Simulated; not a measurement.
## Al2O3 (R-3c): F_O, q = −1

Wanted: the geometry of F_O at charge −1 in Al2O3 (R-3c), and the states that it brings. We take a cell of 80 host atoms with 1 O taken out and 1 F put in.

Method: plane-wave PAW DFT, PBE; relaxation and single points of a defect supercell at fixed charge in a uniform background.

## 1. The structure

The cell holds 80 atoms: 32 Al, 47 O and 1 F. Cell: a = 10.361 Å, b = 10.361 Å, c = 10.361 Å, α = 55.3°, β = 55.3°, γ = 55.3°. It derives from Al2O3 (space group R-3c). Nearest the centre at fractional (0.625, 0.278, 0.472): F49 at 0.00 Å, Al2 at 1.87 Å, Al41 at 1.87 Å, Al53 at 1.99 Å, Al54 at 1.99 Å, O16 at 2.55 Å, O80 at 2.55 Å, O18 at 2.65 Å. The cell carries charge −1.

Structure file:

```xyz
80
Lattice="4.8079 2.7758 8.7484 -4.8079 2.7758 8.7484 0.0000 -5.5517 8.7484" Properties=species:S:1:pos:R:3 pbc="T T T"
Al    0.0000    0.0000    8.5020
Al    0.0000    0.0000   11.1819
Al    0.0000    0.0000    1.9407
Al    0.0000    0.0000    4.6206
O     0.9320   -1.3879    5.4678
O     1.6680    0.1132    7.6549
O    -1.6680   -0.1132    5.4678
O     0.7360    1.5011    5.4678
O    -0.7360   -1.5011    7.6549
O    -0.9320    1.3879    7.6549
Al    0.0000   -2.7758   12.8762
Al    0.0000   -2.7758   15.5562
Al    0.0000   -2.7758    6.3149
Al    0.0000   -2.7758    8.9948
O     0.9320   -4.1637    9.8420
O     1.6680   -2.6626   12.0291
O    -1.6680   -2.8890    9.8420
O     0.7360   -1.2747    9.8420
O    -0.7360   -4.2769   12.0291
O    -0.9320   -1.3879   12.0291
Al   -2.4039    1.3879   12.8762
Al   -2.4039    1.3879   15.5562
Al   -2.4039    1.3879    6.3149
Al   -2.4039    1.3879    8.9948
O    -1.4719    0.0000    9.8420
O    -0.7360    1.5011   12.0291
O    -4.0719    1.2747    9.8420
O    -1.6680    2.8890    9.8420
O    -3.1399   -0.1132   12.0291
O    -3.3360    2.7758   12.0291
Al   -2.4039   -1.3879   17.2504
Al   -2.4039   -1.3879   19.9304
Al   -2.4039   -1.3879   10.6891
Al   -2.4039   -1.3879   13.3691
O    -1.4719   -2.7758   14.2162
O    -0.7360   -1.2747   16.4033
O    -4.0719   -1.5011   14.2162
O    -1.6680    0.1132   14.2162
O    -3.1399   -2.8890   16.4033
O    -3.3360    0.0000   16.4033
Al    2.4039    1.3879   12.8762
Al    2.4039    1.3879   15.5562
Al    2.4039    1.3879    6.3149
Al    2.4039    1.3879    8.9948
O     3.3360    0.0000    9.8420
O     4.0719    1.5011   12.0291
O     0.7360    1.2747    9.8420
O     3.1399    2.8890    9.8420
F     1.6680   -0.1132   12.0291
O     1.4719    2.7758   12.0291
Al    2.4039   -1.3879   17.2504
Al    2.4039   -1.3879   19.9304
Al    2.4039   -1.3879   10.6891
Al    2.4039   -1.3879   13.3691
O     3.3360   -2.7758   14.2162
O     4.0719   -1.2747   16.4033
O     0.7360   -1.5011   14.2162
O     3.1399    0.1132   14.2162
O     1.6680   -2.8890   16.4033
O     1.4719    0.0000   16.4033
Al    0.0000    2.7758   17.2504
Al    0.0000    2.7758   19.9304
Al    0.0000    2.7758   10.6891
Al    0.0000    2.7758   13.3691
O     0.9320    1.3879   14.2162
O     1.6680    2.8890   16.4033
O    -1.6680    2.6626   14.2162
O     0.7360    4.2769   14.2162
O    -0.7360    1.2747   16.4033
O    -0.9320    4.1637   16.4033
Al    0.0000    0.0000   21.6246
Al    0.0000    0.0000   24.3046
Al    0.0000    0.0000   15.0633
Al    0.0000    0.0000   17.7433
O     0.9320   -1.3879   18.5904
O     1.6680    0.1132   20.7775
O    -1.6680   -0.1132   18.5904
O     0.7360    1.5011   18.5904
O    -0.7360   -1.5011   20.7775
O    -0.9320    1.3879   20.7775
```

The host's dielectric constants go in as inputs: (3.29, 3.29, 3.26) for the electrons alone, (9.66, 9.66, 11.75) with the ions, from a response run on this crystal (DFPT, PBEsol) at that run's own cell.

The cell's shortest repeat is 9.6 Å.

## 2. Relaxation, PBE

Random displacements of about 0.05 Å break the site symmetry at the start, so that the relaxation can reach a distorted minimum if there is one. Forces are taken at the zone centre alone. The cell holds 1 electron more than the neutral one, with a uniform background that keeps it neutral on the whole.

File qm1.relax_smeared/input.yaml:

```yaml
crystal:
  lattice:
    - [2.40394176, 1.38791642, 4.3742071]
    - [-2.40394176, 1.38791642, 4.3742071]
    - [0.0, -2.77583285, 4.3742071]
  atoms:
    - { symbol: Al, position: [0.64788771, 0.64788771, 0.64788771] }
    - { symbol: Al, position: [0.85211229, 0.85211229, 0.85211229] }
    - { symbol: Al, position: [0.14788771, 0.14788771, 0.14788771] }
    - { symbol: Al, position: [0.35211229, 0.35211229, 0.35211229] }
    - { symbol: O, position: [0.44385086, 0.05614914, 0.75] }
    - { symbol: O, position: [0.94385086, 0.25, 0.55614914] }
    - { symbol: O, position: [0.05614914, 0.75, 0.44385086] }
    - { symbol: O, position: [0.75, 0.44385086, 0.05614914] }
    - { symbol: O, position: [0.25, 0.55614914, 0.94385086] }
    - { symbol: O, position: [0.55614914, 0.94385086, 0.25] }
  supercell: [2, 2, 2]
  defects: [{ substitution: { at: 48, symbol: F } }]
total_charge: -1
basis:
  ecutwfc: 420
  xc_grid: 2
hamiltonian:
  xc: pbe
  pseudopotentials: { kind: paw, paw: { folder: soft_1 } }
kpoints:
  mp_grid: { grid: [1, 1, 1] }
scf:
  occupations: { method: fermi_dirac, width: 0.01 }
  max_iter: 80
output:
  forces: true
  charged_corrections: { epsilon: [3.29, 3.29, 3.26], static_epsilon: [9.66, 9.66, 11.75] }
relax:
  f_tol: 0.01
  max_steps: 80
  random_displacement: { amplitude: 0.05, seed: 6392 }
checkpoint:
  write: "../qm1.relax_smeared.run"
  compress: false
  write_wavefunctions: true
  write_every: 100000
```

Started as:

```bash
$ dft run input.yaml --threads 4 --pin off --max-ram 7536MiB --backend cpu --events-out ev --progress --plain --runs-dir out
```

Numbers of over 12 decimals in the logs are rounded to 6 here.

The program printed:

```text
[... repeated set-up lines and file paths are left out, and long positions are rounded to six places ...]
Engine: dft, aarch64-unknown-linux-gnu
Pseudopotentials: kind: paw
Pseudopotential: Al, paw, valence charge 3, recommended cutoff 420 eV (normal), soft_1/Al.paw
Pseudopotential: O, paw, valence charge 6, recommended cutoff 420 eV (normal), soft_1/O.paw
Pseudopotential: F, paw, valence charge 7, recommended cutoff 420 eV (normal), soft_1/F.paw
Functional definition: PBE
  parameter kappa = 0.804
  parameter beta = 0.066725
  exchange = pbe_x(kappa = kappa, mu = beta*pi^2/3)
  correlation = pbe_c(beta = beta)
Crystal: 80 atoms, lattice volume = 700.532 Å³
Basis set: ecut = 420 eV, 13721 PW (Γ), exchange–correlation on 144×144×144 points (8 copies of the dense FFT grid, shifted against one another)
Bands: 273, of which v1, the nominal top of the filled ones, is band 193 counted from 1 (192 counted from 0)
Symmetry: 1 space group operations
k-points: 1
Non-local potential: Al, projectors of the file, l = 0: 2, l = 1: 2, l = 2: 1
Non-local potential: O, projectors of the file, l = 0: 2, l = 1: 2, l = 2: 1
Non-local potential: F, projectors of the file, l = 0: 2, l = 1: 2, l = 2: 1
PAW form: soft (Blöchl's): semilocal exchange-correlation on the pseudo side does not see the compensation charge
PAW one-centre angular grid: Al, 110 points (default); XC on 64 Gauss nodes
PAW one-centre angular grid: O, 110 points (default); XC on 64 Gauss nodes
PAW one-centre angular grid: F, 110 points (default); XC on 64 Gauss nodes
Initial density: superposition of atomic densities (chi_scale 0.1, normalization cell, long waves kept (reshape's long-wave potential 0.31 eV rms))
Initial wavefunctions: pseudopotential atomic-orbital guess
Functional: x = pbe(κ = 0.804, μ = 0.219515), c = pbe(β = 0.066725)
SCF iter   1: F=—  HF=-44811.038746 eV  |F-HF|=—  |Δ(HF+E_count)|=         —  Δρ=1.29e-1  dr2=1.20e2  ethr=3.10e-3  ⟨swp⟩=6.0  Hψ=1158  notcnv=0  defer=50
preconditioner: auto → Resta (q_TF=auto, 2.470 Å⁻¹)  ε∞=3.3  [insulator: Δε(μ)=2.393 eV  Ē_g=18.052 eV  σ=0.010 eV  W_gap=1.00  n_scr=174 (ndim 8)  ℏωp=27.6 eV  f_vac=0.000  D(μ)=0.00/eV (n_scr^D=0)  ε∞_Penn≈3.3]
SCF iter   2: F=—  HF=-44780.443792 eV  |F-HF|=—  |Δ(HF+E_count)|=    3.06e1  Δρ=4.52e-2  dr2=8.14e0  ethr=3.10e-3  ⟨swp⟩=4.0  Hψ=666  notcnv=0  defer=74
SCF iter   3: F=—  HF=-44779.047763 eV  |F-HF|=—  |Δ(HF+E_count)|=    1.40e0  Δρ=2.21e-2  dr2=2.31e0  ethr=2.11e-3  ⟨swp⟩=2.0  Hψ=513  notcnv=0  defer=74
SCF iter   4: F=—  HF=-44778.829242 eV  |F-HF|=—  |Δ(HF+E_count)|=   2.19e-1  Δρ=7.37e-3  dr2=2.30e-1  ethr=5.99e-4  ⟨swp⟩=4.0  Hψ=474  notcnv=0  defer=74
SCF iter   5: F=—  HF=-44778.786339 eV  |F-HF|=—  |Δ(HF+E_count)|=   4.29e-2  Δρ=1.29e-3  dr2=1.01e-2  ethr=5.97e-5  ⟨swp⟩=5.0  Hψ=408  notcnv=0  defer=74
SCF iter   6: F=—  HF=-44778.792700 eV  |F-HF|=—  |Δ(HF+E_count)|=   6.36e-3  Δρ=3.16e-4  dr2=6.52e-4  ethr=2.62e-6  ⟨swp⟩=5.0  Hψ=360  notcnv=0  defer=74
SCF iter   7: F=—  HF=-44778.793721 eV  |F-HF|=—  |Δ(HF+E_count)|=   1.02e-3  Δρ=2.32e-4  dr2=3.18e-4  ethr=1.69e-7  ⟨swp⟩=2.0  Hψ=472  notcnv=0  defer=74
SCF iter   8: F=—  HF=-44778.793688 eV  |F-HF|=—  |Δ(HF+E_count)|=   3.30e-5  Δρ=5.81e-5  dr2=2.36e-5  ethr=8.23e-8  ⟨swp⟩=2.0  Hψ=380  notcnv=0  defer=74
SCF iter   9: F=-44778.793689 eV  HF=-44778.793690 eV  |F-HF|=3.07e-7  |Δ(HF+E_count)|=   2.12e-6  Δρ=1.49e-5  dr2=1.69e-6  ethr=6.48e-10  ⟨swp⟩=3.0  Hψ=817  notcnv=0
SCF 1 converged in 9 iterations: F = -44778.793689 eV  dr2 = 1.69e-6
  greatest PAW one-centre occupation: 0.938 electrons in one spin orbital (limit 2), on the F atom at site 48 (counted from 0), in its partial waves of l = 0
relax step   1: F+E_penalty+E_count = -44778.79368949 eV  Δ(F+E_penalty+E_count) = +0.000e0 eV  max|allowed force component| = 2.624e0 eV/Å  Δτ_max = 0.0000 Å  (9 SCF iters, dr2 threshold 2.50e-6 eV, accepted)
[... the SCF cycles and remarks between the steps are left out from here to the last step ...]
relax step   2: F+E_penalty+E_count = -44780.30449673 eV  Δ(F+E_penalty+E_count) = -1.511e0 eV  max|allowed force component| = 1.589e0 eV/Å  Δτ_max = 0.0656 Å  (5 SCF iters, dr2 threshold 1.00e-4 eV, accepted)
relax step   3: F+E_penalty+E_count = -44781.15781092 eV  Δ(F+E_penalty+E_count) = -8.533e-1 eV  max|allowed force component| = 1.035e-1 eV/Å  Δτ_max = 0.1056 Å  (5 SCF iters, dr2 threshold 1.00e-4 eV, accepted)
relax step   4: F+E_penalty+E_count = -44781.16253408 eV  Δ(F+E_penalty+E_count) = -4.723e-3 eV  max|allowed force component| = 2.620e-2 eV/Å  Δτ_max = 0.0242 Å  (5 SCF iters, dr2 threshold 6.70e-7 eV, accepted)
SCF iter   1: F=—  HF=-44781.162222 eV  |F-HF|=—  |Δ(HF+E_count)|=         —  Δρ=1.39e-4  dr2=1.07e-4  ethr=3.16e-7  ⟨swp⟩=4.0  Hψ=646  notcnv=0  defer=71
SCF iter   2: F=—  HF=-44781.162193 eV  |F-HF|=—  |Δ(HF+E_count)|=   2.89e-5  Δρ=6.97e-5  dr2=2.66e-5  ethr=2.76e-8  ⟨swp⟩=2.0  Hψ=333  notcnv=0  defer=71
SCF iter   3: F=—  HF=-44781.162749 eV  |F-HF|=—  |Δ(HF+E_count)|=   5.57e-4  Δρ=2.58e-5  dr2=2.90e-6  ethr=6.90e-9  ⟨swp⟩=2.0  Hψ=395  notcnv=0  defer=71
SCF iter   4: F=—  HF=-44781.162749 eV  |F-HF|=—  |Δ(HF+E_count)|=   5.41e-7  Δρ=6.14e-6  dr2=1.99e-7  ethr=7.50e-10  ⟨swp⟩=2.0  Hψ=395  notcnv=0  defer=71
SCF iter   5: F=-44781.162749 eV  HF=-44781.162749 eV  |F-HF|=1.44e-9  |Δ(HF+E_count)|=   1.64e-8  Δρ=1.25e-6  dr2=8.51e-9  ethr=2.59e-11  ⟨swp⟩=4.0  Hψ=808  notcnv=0
SCF 5 converged in 5 iterations: F = -44781.162749 eV  dr2 = 8.51e-9
relax step   5: F+E_penalty+E_count = -44781.16274895 eV  Δ(F+E_penalty+E_count) = -2.149e-4 eV  max|allowed force component| = 2.608e-3 eV/Å  Δτ_max = 0.0037 Å  (5 SCF iters, accepted)
NSCF: frozen V_eff on 1 k-points
the band table was solved once a step of the walk had ended and its energy, with any forces and stress, was formed, with the checks that follow a solve (1299 applications of the Hamiltonian). They found nothing against the state; [...]
SCF converged after 5 iterations
Free energy (F): -44781.162749 eV
Harris-Foulkes:  -44781.162749 eV  (|F-HF|=1.44e-9)
Internal energy: -44781.162749 eV  (E = F + TS)
E sigma→0 (E₀):  -44781.162749 eV
Fermi energy:    14.151684 eV
--- Per-component energies (eV) ---
  E_band       = 404.650436
  E_kinetic    = 9152.229424
  E_local      = -16165.160495  (includes V_loc(G=0)·N_el)
  E_nonlocal   = 2841.534321
  E_hartree    = 6147.207904
  E_xc         = -4749.230715
  E_vxc        = -5463.622349  (∫ρ·V_xc dr)
  E_paw        = -22899.854750  (= ΣΔE_a)
  E_vpaw       = -2254.782866  (= ΣTr[D̂ρ^β])
  E_aug_tail   = 0.037701  (compensation charges beyond the density's cutoff)
  E_ewald      = -19107.926139
  E_smearing   = -0.000000  (= −TS)
  E_closure    = -0.000000  (closes the sum)
  E_deformation_potential = -18.127320  (in the stress; not in F)
  Σ components = -44781.162749   (vs F -44781.162749, Δ=0.00e0)
--- Forces (eV/Å), atoms counted from 1 ---
  atom   1  Al    -0.00020892     0.00055843     0.00005427
  atom   2  Al     0.00163038    -0.00039388     0.00065260
  [... 13 atoms left out ...]
  atom  16  O      0.00000003     0.00074092     0.00008809
  [... 1 atom left out ...]
  atom  18  O      0.00050165     0.00044470     0.00095773
  [... 22 atoms left out ...]
  atom  41  Al    -0.00076180    -0.00101947    -0.00061393
  [... 7 atoms left out ...]
  atom  49  F     -0.00140870     0.00260806     0.00024229
  [... 3 atoms left out ...]
  atom  53  Al     0.00013936    -0.00003812    -0.00013880
  atom  54  Al    -0.00025446    -0.00063761     0.00001211
  [... 3 atoms left out ...]
  atom  58  O     -0.00075788    -0.00029032    -0.00132089
  [... 6 atoms left out ...]
  atom  65  O      0.00061144    -0.00056714    -0.00115503
  [... 14 atoms left out ...]
  atom  80  O     -0.00051771     0.00044779     0.00016494
  max |Σ_I F_I| component: 1.25e-5 eV/Å
--- Charged-cell corrections in eV (Makov–Payne, q = -1.000 e, ε = [9.660, 9.660, 11.750]) ---
  F (periodic)     = -44781.162749  (uncorrected; the corrections below are reported, never added to it)
  E_corr1          = +0.227064  (monopole, q²α_M/2ε̄L, of the cell on which ε is isotropic)
  F Makov-Payne    = -44780.935685  (F + E_corr1; no measured alignment; for a localised charge, not one spread in a band: unchecked)
  no potential alignment in this run, which stands beside a crystal: run the host's input off dft write-host-input, and read the two finished runs by dft place-levels (neither reads a slab, a wire or a sheet, whose cell leaves a vacuum)
--- Band table (eV) ---
  k-point 0: bands = ["-16.4664", "-11.6216", "-10.7466", "-10.6735", [... 265 left out ...] "20.1587", "20.2156", "20.2273", "20.2624"]
--- Relaxed structure (5 steps of the walk, 5 accepted, 0 SCFs on fresh bases) ---
  F+E_penalty+E_count = -44781.16274895 eV   max|allowed force component| = 2.608e-3 eV/Å
  atoms:
    - { symbol: Al, position: [0.322696, 0.321971, 0.322056] }
    - { symbol: Al, position: [0.411263, 0.435977, 0.421282] }
    [... 13 atoms left out ...]
    - { symbol: O, position: [0.475110, 0.126026, 0.772443] }
    [... 1 atom left out ...]
    - { symbol: O, position: [0.376228, 0.222519, 0.527571] }
    [... 22 atoms left out ...]
    - { symbol: Al, position: [0.838446, 0.328404, 0.313722] }
    [... 7 atoms left out ...]
    - { symbol: F, position: [0.624853, 0.293246, 0.456442] }
    [... 3 atoms left out ...]
    - { symbol: Al, position: [0.569051, 0.062294, 0.580866] }
    - { symbol: Al, position: [0.680664, 0.168826, 0.687396] }
    [... 3 atoms left out ...]
    - { symbol: O, position: [0.873487, 0.222120, 0.527175] }
    [... 6 atoms left out ...]
    - { symbol: O, position: [0.723948, 0.527182, 0.373477] }
    [... 14 atoms left out ...]
    - { symbol: O, position: [0.774598, 0.977249, 0.623665] }
```

Elapsed: 42 s, on 4 threads of Arm Neoverse N1, shared host; peak memory 0.97 GiB.

Step by step:

| step | energy less that of the first step (eV) | largest force component (eV/Å) |
| --- | --- | --- |
| 1 | 0.0000 | 2.6241 |
| 2 | -1.5108 | 1.5895 |
| 3 | -2.3641 | 0.1035 |
| 4 | -2.3688 | 0.0262 |
| 5 | -2.3691 | 0.0026 |

The atoms that moved most (Å, from the sites as typed, ahead of the random displacement, the mean shift of all atoms taken out):

| atom | dx | dy | dz | length |
| --- | --- | --- | --- | --- |
| F49 | -0.074 | 0.129 | 0.000 | 0.149 |
| Al2 | -0.120 | 0.014 | -0.080 | 0.145 |
| Al41 | 0.047 | 0.111 | 0.080 | 0.145 |
| Al53 | 0.032 | -0.083 | -0.080 | 0.120 |
| Al54 | 0.056 | -0.069 | 0.080 | 0.120 |
| O77 | 0.021 | -0.040 | -0.022 | 0.050 |
| O55 | 0.024 | -0.038 | 0.022 | 0.050 |
| O80 | -0.043 | 0.014 | 0.008 | 0.046 |

The largest force component ends at 0.0026 eV/Å, within the tolerance of 0.01 eV/Å. The energy fell by 2.37 eV, counted from the randomly displaced start.

Neighbours of F49 at the end:

| atom | distance (Å) |
| --- | --- |
| Al2 | 1.948 |
| Al41 | 1.948 |
| Al53 | 2.222 |
| Al54 | 2.222 |
| O80 | 2.636 |
| O16 | 2.636 |
| O18 | 2.663 |
| O58 | 2.663 |
| O47 | 2.669 |
| O65 | 2.669 |

(Part 1 of 2 ends here.)

[Logs are printed without paths, hosts, clocks, repeated set-up lines and the standing remarks that a program may print on its own settings, such as how far it seeks lower states.]

[Hosts, paths, dates, database ids (printed as entryN), source tags and the programs' standing remarks are cut or masked in the printed files.]

[A defect's name tells the site on which it was built; relaxed atoms can leave that site.]

[For some hosts the program warned that the k-mesh of the response run may be too coarse for force constants and the static dielectric constant; such warnings are not shown here.]
